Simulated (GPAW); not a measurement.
# Ti K-edge XANES of Ti on a S site (antisite) in TiS, part 2 of 2

Aim: near-edge spectra at the defect, next to it and farther off in Ti on a S site (antisite) in TiS.

GPAW 26.7.0; X-ray absorption from dipole matrix elements to empty bands, plane-wave PAW LDA.

So far. Step 6 (Spectrum with XCH, Ti atom 1): Main maxima below 27 eV (height): 2.4 eV (0.47), 8.4 eV (1.61) and 19.8 eV (1.38).  Step 6 (Spectrum with XCH, Ti atom 1): The total-energy difference is 4969.76 eV. With the free-atom term of -22.68 eV for this edge, the photon energy is 4947.08 eV.

### Step 7. Spectrum with XCH, Ti atom 6

The absorber has 1 S at 2.43 Å, 2 S at 2.47 Å, 2 S at 2.48 Å and 1 S at 2.49 Å (distorted trigonal prismatic; 3.3 Å from the defect atom).

Input file xas.py:

```python
import numpy as np
from ase import Atoms
from ase.parallel import parprint, paropen
from gpaw import GPAW, PW, FermiDirac, Mixer, MixerDif, setup_paths
from gpaw.test import gen
setup_paths.insert(0, '.')
gen('Ti', name='fch1s', xcname='LDA', corehole=(1, 0, 1), write_xml=True)
from gpaw.mpi import world
world.barrier()

atoms = Atoms('Ti9S7',
    cell=[[0, 0, -6.43412422],
     [-3.26717078, -5.65890579, 0],
     [-6.53434156, 0, 0]],
    scaled_positions=[[0.0153142, 0.8106828, 0.8375044],
     [0.9989363, 0.8316082, 0.3352501],
     [0.4854748, 0.8107617, 0.8371162],
     [0.0151337, 0.3493831, 0.8397454],
     [0.5015825, 0.8316509, 0.3357527],
     [0.9973986, 0.3234542, 0.3536722],
     [0.4855004, 0.3493213, 0.83971],
     [0.5031764, 0.3233697, 0.3536512],
     [0.7501439, 0.0696412, 0.8584344],
     [0.7505435, 0.9902869, 0.5072613],
     [0.2505587, 0.9969912, 0.004481],
     [0.7503062, 0.4933597, 0.0141555],
     [0.2499227, 0.9925691, 0.5021592],
     [0.7503342, 0.5013031, 0.5093765],
     [0.2503397, 0.482443, 0.0351976],
     [0.2502603, 0.5039812, 0.5039318]],
    pbc=True)
atoms.calc = calc = GPAW(legacy_gpaw=True, mode=PW(400, force_complex_dtype=True), xc='LDA', setups={5: 'fch1s'},
    kpts={'size': (2, 3, 3), 'gamma': True}, occupations=FermiDirac(0.1),
    charge=-1, mixer=Mixer(0.1, 5, 50), maxiter=150,
    convergence={'density': 0.0001, 'eigenstates': 1e-6}, txt='scf.txt')
energy = atoms.get_potential_energy() + calc.get_reference_energy()
ef = calc.get_fermi_level()
out = dict(energy=energy, fermi=ef, forces=atoms.get_forces().tolist())
parprint(f'all-electron energy {energy:.4f} eV, Fermi level {ef:.4f} eV')
ev = np.array([[calc.get_eigenvalues(k, s) for k in range(len(calc.get_ibz_k_points()))] for s in range(calc.get_number_of_spins())])
out['homo'], out['lumo'], out['counts'] = ev[ev < ef].max(), ev[ev > ef].min(), sorted(set((ev < ef).sum((0, 2)).tolist()))
out['filled'] = (ev[:, 0] < ef).sum(1).tolist()

from ase.units import Ha
from gpaw.xas import dipole_matrix_elements
nb = int(calc.get_number_of_electrons() / 2) + 158
top, nb = nb, nb + 8 + nb // 12
nscf = calc.fixed_density(kpts={'size': (3, 3, 3), 'gamma': True}, nbands=nb,
    convergence={'bands': top, 'eigenstates': 5e-3}, maxiter=60, txt='nscf.txt')
cell = atoms.cell.array
ops = [cell.T @ U.T @ np.linalg.inv(cell.T) for U in nscf.wfs.kd.symmetry.op_scc]
E = np.arange(-6, 28, 0.1)
fwhm = np.interp(E, [4, 25], [0.94, 3.5])
Y, X, zero, highest = 0, 0, 1e9, 1e9
for spin in range(nscf.get_number_of_spins()):
    wfs = nscf.wfs
    mine = wfs.bd.get_slice()  # this rank's bands
    A = dipole_matrix_elements(wfs.setups[5])
    eps = np.zeros((wfs.kd.nibzkpts, nb))
    d = np.zeros((3, A.shape[1], wfs.kd.nibzkpts, nb), complex)
    for kpt in wfs.kpt_u:
        if kpt.s == spin and 5 in kpt.P_ani:
            eps[kpt.k, mine] = kpt.eps_n * Ha
            d[:, :, kpt.k, mine] = (kpt.weight * wfs.nspins / 2) ** 0.5 * np.inner(A, kpt.P_ani[5])
    world.sum(eps)
    world.sum(d)
    T = np.einsum('amkn,bmkn->abkn', d, d.conj()).real
    T = sum(np.einsum('ai,ijkn,bj->abkn', R, T, R) for R in ops) / len(ops)
    empty = eps > ef
    zero, highest = min(zero, eps[empty].min()), min(highest, eps[:, top - 1].min())
    lines = [(eps, T, empty)] if spin == 0 else lines + [(eps, T, empty)]
for eps, T, empty in lines:
    f = np.einsum('aakn->akn', T).reshape(3, -1)
    x = eps.ravel() - zero
    w = np.interp(x, E, fwhm) / 2.35482
    g = np.exp(-0.5 * ((E[:, None] - x) / w) ** 2) / (w * (2 * np.pi) ** 0.5)
    Y = Y + (f * empty.ravel()) @ g.T
    X = X + (f * ~empty.ravel()) @ g.T
out.update(E=E.round(2).tolist(), xas=Y.tolist(), xes=X.tolist(), zero=zero, valid=highest - zero, nk=len(eps), nb=nb)
for i in range(0, len(E), 10):
    parprint(f'{E[i]:7.2f}', *(f'{v:10.3e}' for v in Y[:, i]))
import json
with paropen('out.json', 'w') as f:
    json.dump(out, f)
```

Command:

```
> OMP_NUM_THREADS=1 mpirun -n 4 gpaw python xas.py
```

Wall time 2.8 min (4 MPI ranks of Arm Neoverse V1, shared host); peak memory 0.45 GiB.

The Ti K spectrum, Ti atom 6, excited-electron core hole (neutral cell) (energy from the lowest empty level; intensity scaled to a mean of 1 over the first 20 eV):

```
E (eV)  isotropic  ε ∥ x  ε ∥ y  ε ∥ z
  -2.0       0.00   0.00   0.00   0.00
  -1.5       0.00   0.00   0.00   0.00
  -1.0       0.00   0.00   0.00   0.00
  -0.5       0.02   0.02   0.02   0.01
   0.0       0.08   0.09   0.10   0.04
   0.5       0.15   0.18   0.17   0.09
   1.0       0.18   0.20   0.19   0.15
   1.5       0.24   0.25   0.23   0.25
   2.0       0.35   0.36   0.33   0.35
   2.5       0.39   0.37   0.37   0.41
   3.0       0.36   0.32   0.37   0.37
   3.5       0.28   0.29   0.32   0.22
   4.0       0.26   0.33   0.30   0.14
   4.5       0.36   0.48   0.42   0.18
   5.0       0.49   0.57   0.54   0.35
   5.5       0.66   0.71   0.70   0.55
   6.0       0.96   1.03   1.01   0.83
   6.5       1.34   1.33   1.37   1.34
   7.0       1.65   1.55   1.61   1.79
   7.5       1.74   1.70   1.69   1.83
   8.0       1.69   1.72   1.68   1.65
   8.5       1.63   1.68   1.64   1.56
   9.0       1.66   1.70   1.65   1.64
   9.5       1.78   1.74   1.73   1.88
  10.0       1.82   1.70   1.73   2.04
  10.5       1.70   1.56   1.59   1.95
  11.0       1.52   1.43   1.45   1.69
  11.5       1.40   1.39   1.38   1.42
  12.0       1.25   1.32   1.30   1.13
  12.5       1.04   1.15   1.13   0.84
  13.0       0.82   0.94   0.91   0.62
  13.5       0.69   0.79   0.75   0.54
  14.0       0.64   0.71   0.66   0.56
  14.5       0.65   0.69   0.64   0.63
  15.0       0.71   0.72   0.68   0.72
  15.5       0.79   0.80   0.78   0.81
  16.0       0.90   0.91   0.92   0.89
  16.5       1.03   1.04   1.07   0.97
  17.0       1.15   1.17   1.21   1.07
  17.5       1.26   1.28   1.32   1.16
  18.0       1.34   1.37   1.41   1.25
  18.5       1.41   1.44   1.46   1.33
  19.0       1.45   1.47   1.50   1.38
  19.5       1.46   1.46   1.50   1.42
  20.0       1.44   1.41   1.46   1.43
  20.5       1.39   1.34   1.40   1.44
  21.0       1.33   1.25   1.31   1.44
  21.5       1.28   1.17   1.23   1.44
  22.0       1.25   1.12   1.16   1.46
  22.5       1.23   1.09   1.13   1.49
  23.0       1.24   1.09   1.11   1.50
  23.5       1.24   1.11   1.11   1.51
  24.0       1.25   1.13   1.12   1.49
  24.5       1.25   1.16   1.13   1.45
  25.0       1.24   1.18   1.15   1.40
  25.5       1.23   1.21   1.16   1.33
  26.0       1.22   1.23   1.18   1.25
  26.5       1.21   1.25   1.21   1.18
  27.0       1.21   1.28   1.23   1.13
  27.5       1.22   1.30   1.26   1.10
```

Main maxima below 27 eV (height): 2.5 eV (0.39), 7.5 eV (1.74), 9.9 eV (1.83) and 19.4 eV (1.46). A K edge sees empty p states. The first eV above the zero hold little dipole weight, as the lowest empty bands are of d character; the main edge, of 4p character, rises through 0.6 near 5 eV above the zero.

The total-energy difference is 4970.17 eV. With the free-atom term of -22.68 eV for this edge, the photon energy is 4947.49 eV.

### Step 8. Site by site

```
atom                                                                                                                surroundings  onset shift (eV)  energy of the highest intensity below 24 eV
   9                                                           4 Ti at 2.45 Å and 2 S at 2.59 Å (6-fold; the defect atom itself)             +0.00                                          5.2
   1  2 S at 2.41 to 2.43 Å, 1 Ti at 2.45 Å and 3 S at 2.48 to 2.53 Å (distorted trigonal prismatic; 2.5 Å from the defect atom)             +0.71                                          8.4
   6    1 S at 2.43 Å, 2 S at 2.47 Å, 2 S at 2.48 Å and 1 S at 2.49 Å (distorted trigonal prismatic; 3.3 Å from the defect atom)             +1.11                                          9.9
```

On one energy scale, from the first site's zero:

```
E (eV)  atom 9  atom 1  atom 6
  -2.0    0.00    0.00    0.00
  -1.0    0.01    0.00    0.00
   0.0    0.79    0.01    0.00
   1.0    1.07    0.18    0.06
   2.0    0.61    0.33    0.17
   3.0    0.58    0.46    0.32
   4.0    0.59    0.41    0.37
   5.0    1.26    0.37    0.25
   6.0    1.03    0.67    0.46
   7.0    1.10    1.07    0.88
   8.0    1.15    1.50    1.60
   9.0    1.03    1.61    1.70
  10.0    1.07    1.55    1.65
  11.0    1.00    1.47    1.83
  12.0    0.97    1.40    1.56
  13.0    1.07    1.19    1.29
  14.0    1.12    0.93    0.87
  15.0    0.98    0.82    0.65
  16.0    1.03    0.84    0.69
  17.0    1.14    1.06    0.88
  18.0    1.11    1.21    1.12
  19.0    1.04    1.28    1.33
  20.0    1.01    1.36    1.44
  21.0    1.03    1.37    1.44
  22.0    1.07    1.28    1.35
  23.0    1.07    1.20    1.25
  24.0    1.01    1.16    1.23
  25.0    0.93    1.14    1.25
  26.0    0.89    1.13    1.24
  27.0    0.94    1.14    1.22
```

### Step 9. What came out

- absorber and edge: Ti K, atom 9 of the ground-state input (counted from 1)
- surroundings: 4 Ti at 2.45 Å and 2 S at 2.59 Å (6-fold; the defect atom itself)
- highest intensity below 24 eV: 5.2 eV above the zero, height 1.28
- photon energy of the zero, with the added terms: 4946.4 eV (raw 4969.1 eV; LDA puts this hole about 13 eV below PBE, itself good to a few eV)

What this shows: The Ti K edge of atom 9, with 4 Ti at 2.45 Å and 2 S at 2.59 Å (6-fold; the defect atom itself), has its highest intensity of the first 24 eV at 5.2 eV above the zero, near 4952 eV in photon energy (LDA puts this hole about 13 eV below PBE, itself good to a few eV), 1.3 times the mean level of the first 20 eV (Gaussian full width 0.94 eV up to 4 eV, rising linearly to 3.5 eV at 25 eV). The Ti K spectra of the 3 sites differ in shape by up to 37 % r.m.s. after the best shift, and their zeros spread over 1.11 eV. At the Ti K edge of atom 9 polarisation matters most near 0.6 eV, where the curves differ by 1.4 on this scale. The cell shows no gap over 0.35 eV; the host's own band filling, the defect's levels or the functional may be the cause. Quadrupole 1s→3d transitions, which feed the pre-edge, are not in the dipole spectrum. The first peak sits at the Fermi energy, where the partly filled level is cut, so its height is uncertain. In so small a cell the defects form an ordered array, and no site is far from one. The holes are only 6.4 Å apart, so the shape is probably not converged with cell size; no larger cell was run here. The mesh is coarse (0.37 Å⁻¹ between points), so small maxima may be mesh ripples.

[Logs are printed without paths, hosts, clocks, repeated set-up lines and the standing remarks that a program may print on its own settings, such as how far it seeks lower states.]

[Hosts, paths, dates, database ids (printed as entryN), source tags and the programs' standing remarks are cut or masked in the printed files.]

[Lists of maxima count a maximum above −3 eV only where it reaches 4 % of the highest in the window and stands out from its surroundings by 2 % of it (1.5 % where it reaches 55 %); shoulders and weaker maxima are passed over, and of the rest the first, up to two pre-edge ones and the few strongest are named.]
